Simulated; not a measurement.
# V_N (site 2) in Si3N4 (P6_3/m), charge +2, part 2 of 2

Aim: the structure, spin and electronic states of V_N (site 2) in Si3N4 (P6_3/m) with charge +2. The model is a cell of 126 host atoms with 1 N taken out.

Plane-wave PAW DFT, PBEsol; relaxation and single points of a defect supercell at fixed charge in a uniform background.

So far: The structure; Geometry, PBEsol.

## (3) Single point

Level of this step: plane-wave PAW DFT, PBEsol; single point of a charged defect supercell on the structure relaxed with PBEsol; PAW set soft_1.

The relaxed structure is kept and the sampling changed to a 2×2×2 shifted mesh. This run also reports how far each state near the gap is spread, and the spin density at the nuclei.

The sampling is now a 2×2×2 shifted mesh.

qp2_M1.point/input.yaml reads:

```yaml
crystal:
  checkpoint: "../qp2_M1.relax.run"
  host: checkpoint
total_charge: 2
basis:
  ecutwfc: 420
  xc_grid: 2
hamiltonian:
  xc: pbesol
  pseudopotentials: { kind: paw, paw: { folder: soft_1 }, xc_functional: pbe }
kpoints:
  mp_grid: { grid: [2, 2, 2], shift: [0.5, 0.5, 0.5] }
magnetization:
  spin_polarized: true
  initial_magnetization: 1
  spin_locking: { lock_magnetization: hard }
scf:
  occupations: { method: fermi_dirac, width: 0.01 }
  max_iter: 100
output:
  forces: true
  eigenvalues: true
  charged_corrections:
    epsilon: [4.29, 4.29, 4.37]
    static_epsilon: [8.29, 8.29, 8.25]
    defect_position: [0.333333, 0.333333, 0.583333]
  eigenstates: { localisation: true }
  populations: true
  efg: {}
checkpoint:
  read: "../qp2_M1.relax.run"
  write: "../qp2_M1.point.run"
  compress: false
  write_wavefunctions: false
  write_every: 100000
```

Launch:

```bash
$ dft run input.yaml --threads 8 --pin off --max-ram 22609MiB --backend cpu --events-out ev --progress --plain --runs-dir out
```

Numbers of over 12 decimals in the logs are rounded to 6 here.

The log of the run:

```text
[...]
crystal.checkpoint: the structure is that of <dir>, a `relax` run, at its step 6: its result, under pbesol at a charge of 2 e; 125 atoms read, 0 with a starting moment; crystal.structure_sha256 for this input is
[...]
Crystal: 125 atoms, lattice volume = 1318.628 Å³
Basis set: ecut = 420 eV, 25805 PW (Γ), exchange–correlation on 180×180×120 points (8 copies of the dense FFT grid, shifted against one another)
Bands: 410, of which v1, the nominal top of the filled ones, is band 285 counted from 1 (284 counted from 0)
Symmetry: 1 space group operations
[...]
k-points: 4 of 8 (time reversal used)
[...]
Stability of the state it starts from, as read at its close in the collinear treatment: not read negative (Ritz values of 1 − χ₀K, real part plus size of imaginary part, from 1.1 to 1.4, by its mixing steps under no symmetry); [...]
Starting moments: Σ|m| = 1 μB on 125 of 125 sites; this step starts from the density that it was given
[...]
iter 1 solved again at ethr=9.61e-6 eV; its pass at ethr=3.10e-3 eV (dr2=5.47e-2 eV) is discarded
[...]
SCF iter   9: F=-60598.668999 eV  HF=-60598.668999 eV  |F-HF|=4.42e-9  |Δ(HF+E_count)|=   4.97e-8  Δρ=4.18e-7 (↑4.00e-7 ↓4.18e-7)  dr2=1.22e-8  dr2_m=1.17e-10  M=1.000 μB ∫|m|=1.089 μB  ethr=1.03e-11  ⟨swp⟩=3.6  Hψ=8181  notcnv=0
SCF 1 converged in 9 iterations: F = -60598.668999 eV  dr2 = 1.22e-8
[...]
SCF converged after 9 iterations
[...]
Magnetization: 1.0000 μB (285.0000 up, 284.0000 down)
Absolute magnetization: 1.0902 μB (∫|ρ↑−ρ↓|, with the PAW one-centre terms)
[...]
Per-site moments (μB) at R_I (Å): [(-0.000244078, 0.717155), (-0.000135627, 0.714693), (-0.000212752, 0.716783), [... 122 left out ...]
Free energy (F): -60598.668999 eV
[...]
Internal energy: -60598.666260 eV  (E = F + TS)
E sigma→0 (E₀):  -60598.667629 eV
Entropy (-TS):   -0.002738 eV (-0.022 meV/atom)
Fermi energy:    7.891830 (↑ 9.295821, ↓ 7.887625) eV
[...]
--- Forces (eV/Å), atoms counted from 1 ---
  atom   1  Si     0.06483715    -0.11773585    -0.01354635
  atom   2  Si    -0.04134512     0.00796413     0.00639869
  [... 41 atoms left out ...]
  atom  44  Si    -0.01218396    -0.00033685    -0.00556284
  [... 7 atoms left out ...]
  atom  52  Si    -0.00485001    -0.00905408     0.00715538
  [... 3 atoms left out ...]
  atom  56  Si     0.00969102    -0.00016471     0.00059871
  [... 9 atoms left out ...]
  atom  66  N      0.02637326     0.03078184    -0.00164475
  [... 6 atoms left out ...]
  atom  73  N     -0.03105014     0.01163502    -0.00307335
  [... 1 atom left out ...]
  atom  75  N     -0.02518319     0.00732219     0.00457923
  [... 6 atoms left out ...]
  atom  82  N      0.00915786    -0.05939414    -0.00403908
  [... 29 atoms left out ...]
  atom 112  N      0.00895273    -0.04294985     0.00039475
  [... 2 atoms left out ...]
  atom 115  N     -0.03164960     0.01180846     0.00153950
  [... 4 atoms left out ...]
  atom 120  N      0.02070384     0.01649946     0.00557363
  [... 5 atoms left out ...]
  max |Σ_I F_I| component: 7.90e-6 eV/Å
--- PAW observables at the nuclei: V_zz in 10²¹ V/m², potentials from the cell's mean, atoms counted from 1 ---
  [... 86 lines on atoms farther from the defect left out ...]
  atom  44  Si V_zz =    +3.819546   η = 0.1887   by run symmetry: allowed
            electrostatic potential = -1358.886311 V   contact ρ = 12822.594366 e/Å³   contact ρ_s (e/Å³): all electrons -0.004999, valence -0.004913
  [... 14 lines on atoms farther from the defect left out ...]
  atom  52  Si V_zz =    +3.886919   η = 0.1885   by run symmetry: allowed
[...]
atom  56  Si V_zz =    +3.830116   η = 0.1871   by run symmetry: allowed
[...]
atom  66  N  V_zz =    -4.603770   η = 0.2044   by run symmetry: allowed
[...]
atom  73  N  V_zz =    -4.837876   η = 0.2781   by run symmetry: allowed
[...]
atom  75  N  V_zz =    -4.599840   η = 0.2024   by run symmetry: allowed
[...]
atom  82  N  V_zz =    -4.582303   η = 0.1998   by run symmetry: allowed
[...]
atom 112  N  V_zz =    -4.831196   η = 0.2787   by run symmetry: allowed
[...]
atom 115  N  V_zz =    -4.837492   η = 0.2769   by run symmetry: allowed
[...]
atom 120  N  V_zz =    -4.857523   η = 0.2756   by run symmetry: allowed
[...]
F Makov-Payne    = n/a  (the rows are of the electrons' constant alone; dft place-levels tells what screens the charge)
[...]
--- Band table (eV; the first three rows and the last of 8) ---
[...]
[... further k-points left out ...]
--- Löwdin populations: 125 sites ---
  site symbol       q [e]    m [muB]
     0     Si      2.6341    -0.0020
     1     Si      2.6328    -0.0010
  [... 41 atoms left out ...]
    43     Si      2.8714    -0.0002
  [... 7 atoms left out ...]
    51     Si      2.8699    -0.0003
  [... 3 atoms left out ...]
    55     Si      2.8712    -0.0003
  [... 9 atoms left out ...]
    65      N      5.8645     0.0097
  [... 6 atoms left out ...]
    72      N      5.8735     0.0073
  [... 1 atom left out ...]
    74      N      5.8644     0.0097
  [... 6 atoms left out ...]
    81      N      5.8642     0.0106
  [... 29 atoms left out ...]
   111      N      5.8735     0.0075
  [... 2 atoms left out ...]
   114      N      5.8735     0.0073
  [... 4 atoms left out ...]
   119      N      5.8738     0.0065
  [... 5 atoms left out ...]
  spilling = 0.014068 (of n_electrons = 569.000000)
```

It took 5 min on 8 threads of Arm Neoverse V2, shared host; peak memory 16 GiB.

The column dr2 measures how far the density is from self-consistency, as an energy; F and HF (Harris–Foulkes) agree once it is small.

Under PBEsol at a 2×2×2 shifted mesh the largest force component on this structure is 0.15 eV/Å, so it isn't at rest in these settings.

States next to the filling edge at the first k-point, on the run's own zero (eigenstates.tsv). The participation number counts the atoms that a state is spread over, of 125; bands count from 0.

```
spin  band  energy (eV)  occupation  participation  largest share on  share
down   279        7.560        1.00           20.2               N63   0.10
down   280        7.585        1.00           56.2               N22   0.04
down   281        7.663        1.00           19.1               N24   0.12
down   282        7.769        1.00           24.8               N62   0.09
down   283        7.787        1.00           66.6              N104   0.04
down   284        7.863        0.92           37.1               N62   0.06
down   285       10.712        0.00            7.7              Si56   0.27
down   286       10.717        0.00            7.7              Si44   0.29
down   287       12.437        0.00           19.9              Si44   0.11
down   288       12.649        0.00          104.9              Si44   0.02
down   289       12.679        0.00          102.2              Si52   0.02
  up   279        7.507        1.00           21.1               N63   0.09
  up   280        7.547        1.00           57.7               N22   0.04
  up   281        7.622        1.00           19.7               N24   0.12
  up   282        7.713        1.00           25.8               N62   0.08
  up   283        7.749        1.00           73.1              N104   0.02
  up   284        7.811        1.00           41.6               N61   0.05
  up   285       10.707        0.00            7.7              Si56   0.27
  up   286       10.712        0.00            7.7              Si44   0.29
  up   287       12.433        0.00           19.9              Si44   0.11
  up   288       12.646        0.00          104.9              Si44   0.02
  up   289       12.675        0.00          102.3              Si52   0.02
```

Valence electrons by atom (Löwdin), nearest atoms first, with the excess over far atoms of the same element, which can also hold differences between inequivalent host sites (the log counts sites from 0):

```
atom  distance from the centre (Å)  electrons  excess
Si56                          1.72      2.871   0.237
Si52                          1.72      2.870   0.236
Si44                          1.72      2.871   0.237
 N75                          2.74      5.864  -0.025
 N66                          2.74      5.864  -0.025
 N82                          2.74      5.864  -0.025
N115                          2.81      5.874  -0.016
N120                          2.81      5.874  -0.016
```

The atoms' spheres hold 0.72 of the 1 μB, none over 0.03 μB.

Contact couplings A = (2/3) μ0 ge μB gN μN ρs / (2S h), for each element's most abundant magnetic isotope:

```
atom  isotope  distance from the centre (Å)  contact spin density (e/Å³)  A (MHz)
 Si1     29Si                          6.72                      -0.0214      2.8
Si84     29Si                          6.72                      -0.0214      2.8
Si12     29Si                          6.72                      -0.0210      2.8
Si95     29Si                          6.72                      -0.0209      2.8
 Si3     29Si                          6.97                      -0.0209      2.8
Si86     29Si                          6.96                      -0.0209      2.8
Si45     29Si                          6.33                      -0.0207      2.7
Si13     29Si                          6.72                      -0.0207      2.7
Si96     29Si                          6.72                      -0.0206      2.7
Si15     29Si                          6.97                      -0.0204      2.7
```

From the caveats of place-levels on the PBEsol run of this state at a 2×2×2 shifted mesh, each cut to its opening words:

- charge +2 (1 μB): it parts from the run at its places by a charge that spreads by about 2.9 Å along one vector (2 Å or more is wide), by its potential at epsilon [4.29, 4.29, [...]
- charge +2 (1 μB): a band-filling correction moves a carrier to the host's band edge, which changes its energy by -0.572 eV
- charge +2 (1 μB): its alignment with the host at atomic sites is doubtful: the mean over the far sites moves by +0.0542 eV from their farther parts to their nearer, more than [...]
- charge +2 (1 μB): its sublattices stand up to 0.0095 Å off the host's, which by the two runs' forces adds about +0.01 eV to its energy against the host's, and moves the band [...]
- charge +2 (1 μB): its moments are held at its close (magnetization.spin_locking), by a field of 0.004 eV a Bohr magneton, and its energy and levels are of the state that this [...]

## (4) Results

| Item | Value |
| --- | --- |
| charge | +2 |
| total moment | 1.00 μB, locked in the input |
| energy gained in the first finished relaxation of this state as set up | 4.54 eV, from the randomly displaced start |
| largest displacement from the ideal sites | 0.05 Å |
| atoms nearest to the centre | Si 1.72, Si 1.72, Si 1.72, N 2.74, N 2.74, N 2.74 Å |
| states at the filling edge | highest filled above lowest empty |

**Reading.** At charge +2 the cell relaxes by 4.54 eV from its start (a figure that depends in part on that start) in its first finished relaxation; after the last one (PBEsol) atoms stand up to 0.05 Å from the ideal sites. place-levels (PBEsol) holds charge +2 at 1 μB, and puts (+3/+2) at 0.00 eV (with band filling) and (+2/+1) at 0.00 eV (with band filling) above the valence top, with a gap of 4.19 eV. The energy fell by 4.544 eV from the randomly displaced start; against the sites as typed, N20 ends farthest off, by 0.05 Å, once the mean shift is taken out. Against a neutral run at the same places, place-levels reads the difference in charge as wide (2.94 Å where it is widest against the cell, wide from 1.98 Å); the carrier so read can be that of either run. Under PBEsol at a 2×2×2 shifted mesh, the highest filled level lies above the lowest empty one, over k-points or spin channels, under a smearing of 0.01 eV. Under PBEsol at a 2×2×2 shifted mesh, the place-levels run that reads this state adds a band-filling term of -0.57 eV, which it does where it finds carriers beyond a band edge of the host. Under PBEsol the spin or a carrier reads as spread out; as far as it is, those hyperfine couplings shrink as the cell grows and aren't those of a centre alone. Limits: the images are only 8.7 Å apart; PBEsol makes the gap too small and tends to spread out bound carriers; force components of up to 0.15 eV/Å remain in a run at the final settings.

[Logs are printed without paths, hosts, clocks, repeated set-up lines and the standing remarks that a program may print on its own settings, such as how far it seeks lower states.]

[Hosts, paths, dates, database ids (printed as entryN), source tags and the programs' standing remarks are cut or masked in the printed files.]

[A defect's name tells the site on which it was built; relaxed atoms can leave that site.]

[For some hosts the program warned that the k-mesh of the response run may be too coarse for force constants and the static dielectric constant; such warnings are not shown here.]
